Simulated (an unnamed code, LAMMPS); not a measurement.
**What do other settings change for amorphous Hg32S25Se7 (64 atoms)?**

Density of this cell: 7.29 g/cm³. The cell holds 64 atoms: 32 Hg, 25 S and 7 Se. Cell: a = 12.097 Å, b = 12.097 Å, c = 12.097 Å, α = 90.0°, β = 90.0°, γ = 90.0°. 64 atoms (32 Hg, 25 S, 7 Se) placed at random at 7.29 g/cm³, melted at 2500 K for 10 ps at fixed volume with the Stillinger-Weber II-VI potential (Zhou et al., Phys. Rev. B 88, 085309 (2013)). Quenched from 2500 K to 300 K at 5 K/ps and fixed volume, held 5 ps.

Geometry: as built.

Reference run: Kohn-Sham DFT, PBE, PAW (set soft_2, large core), plane waves (unnamed code), cutoff 420 eV, Γ point, gaussian smearing of 0.05 eV.

| Quantity | Value |
| --- | --- |
| r.m.s. force component | 0.4884 eV/Å |
| pressure | 1.379 GPa |
| spacing of highest filled and lowest empty level | 0.0797 eV |
| SCF cycles | 14 |
| time | 36 s on 4 threads of AMD EPYC 7R13 (Zen 3), shared host |

**Question.** The same geometry is run again with each of these changes. How far do the results move, and how long does each run take?
- small-core PAW
- cutoff 600 eV
- r2SCAN+rVV10 (small core, 500 eV)
- support functions medium
- functional BLYP
- basis.ecutwfc = "29.4 Ry" and hamiltonian.dispersion = "d3bjatm"

Each row is set against the plane-wave reference (Kohn-Sham DFT, PBE, PAW (set soft_2, large core), plane waves; r.m.s. force component 0.488 eV/Å). Energies are set beside the reference only for runs with its functional, potentials and electron count. The program adds a Pulay correction for the finite basis to its stress, so pressure follows the cutoff otherwise than in a code without one. Times are for 4 threads of AMD EPYC 7R13 (Zen 3), shared host. The reference's time includes ELF and grids, which some other runs skip.

| run | Δ force, r.m.s. (meV/Å) | share of r.m.s. force (%) | Δ energy (meV/atom) | Δ pressure (GPa) | cycles | time | host memory (GiB) |
| --- | --- | --- | --- | --- | --- | --- | --- |
| reference | - | - | - | - | 14 | 36 s | 2.2 |
| small-core PAW | 1.34 | 0.274 | - | 0.0132 | 12 | 35 s | 2.9 |
| cutoff 600 eV | 0.288 | 0.0589 | -1.05 | -0.004 | 14 | 39 s | 3.4 |
| r2SCAN+rVV10 (small core, 500 eV) | 74.2 | 15.2 | - | -2.51 | 13 | 3.3 min | 6.6 |
| support functions medium | 0.864 | 0.177 | -1.46 | 0.0076 | 19 | 2.5 min | 3.2 |
| functional BLYP | 96.0 | 19.6 | - | 3.58 | 14 | 25 s | 2.1 |
| basis.ecutwfc = "29.4 Ry" and hamiltonian.dispersion = "d3bjatm" | 9.31 | 1.91 | - | -1.69 | 14 | 18 s | 2.0 |

Among the changes of functional, dispersion, potentials or spin set against this reference that can be judged, functional BLYP moves the forces most, by 96 meV/Å r.m.s. (20 %). Left aside, for changing more than the model or being in doubt: r2SCAN+rVV10 (small core, 500 eV) (74 meV/Å) and basis.ecutwfc = "29.4 Ry" and hamiltonian.dispersion = "d3bjatm" (9.3 meV/Å). Among numerical settings the force difference runs from 0.29 meV/Å (cutoff 600 eV) to 0.86 meV/Å (support functions medium). At 64 atoms the run with support functions medium takes roughly 4.1 times the time of plane waves (whose run also made extra analyses, so the like-for-like ratio is larger), in 19 SCF cycles against 14. Differences between support functions and plane waves include what basis error the plane-wave run still has. 

[Hosts, paths, dates, database ids (printed as entryN), source tags and the programs' standing remarks are cut or masked in the printed files.]
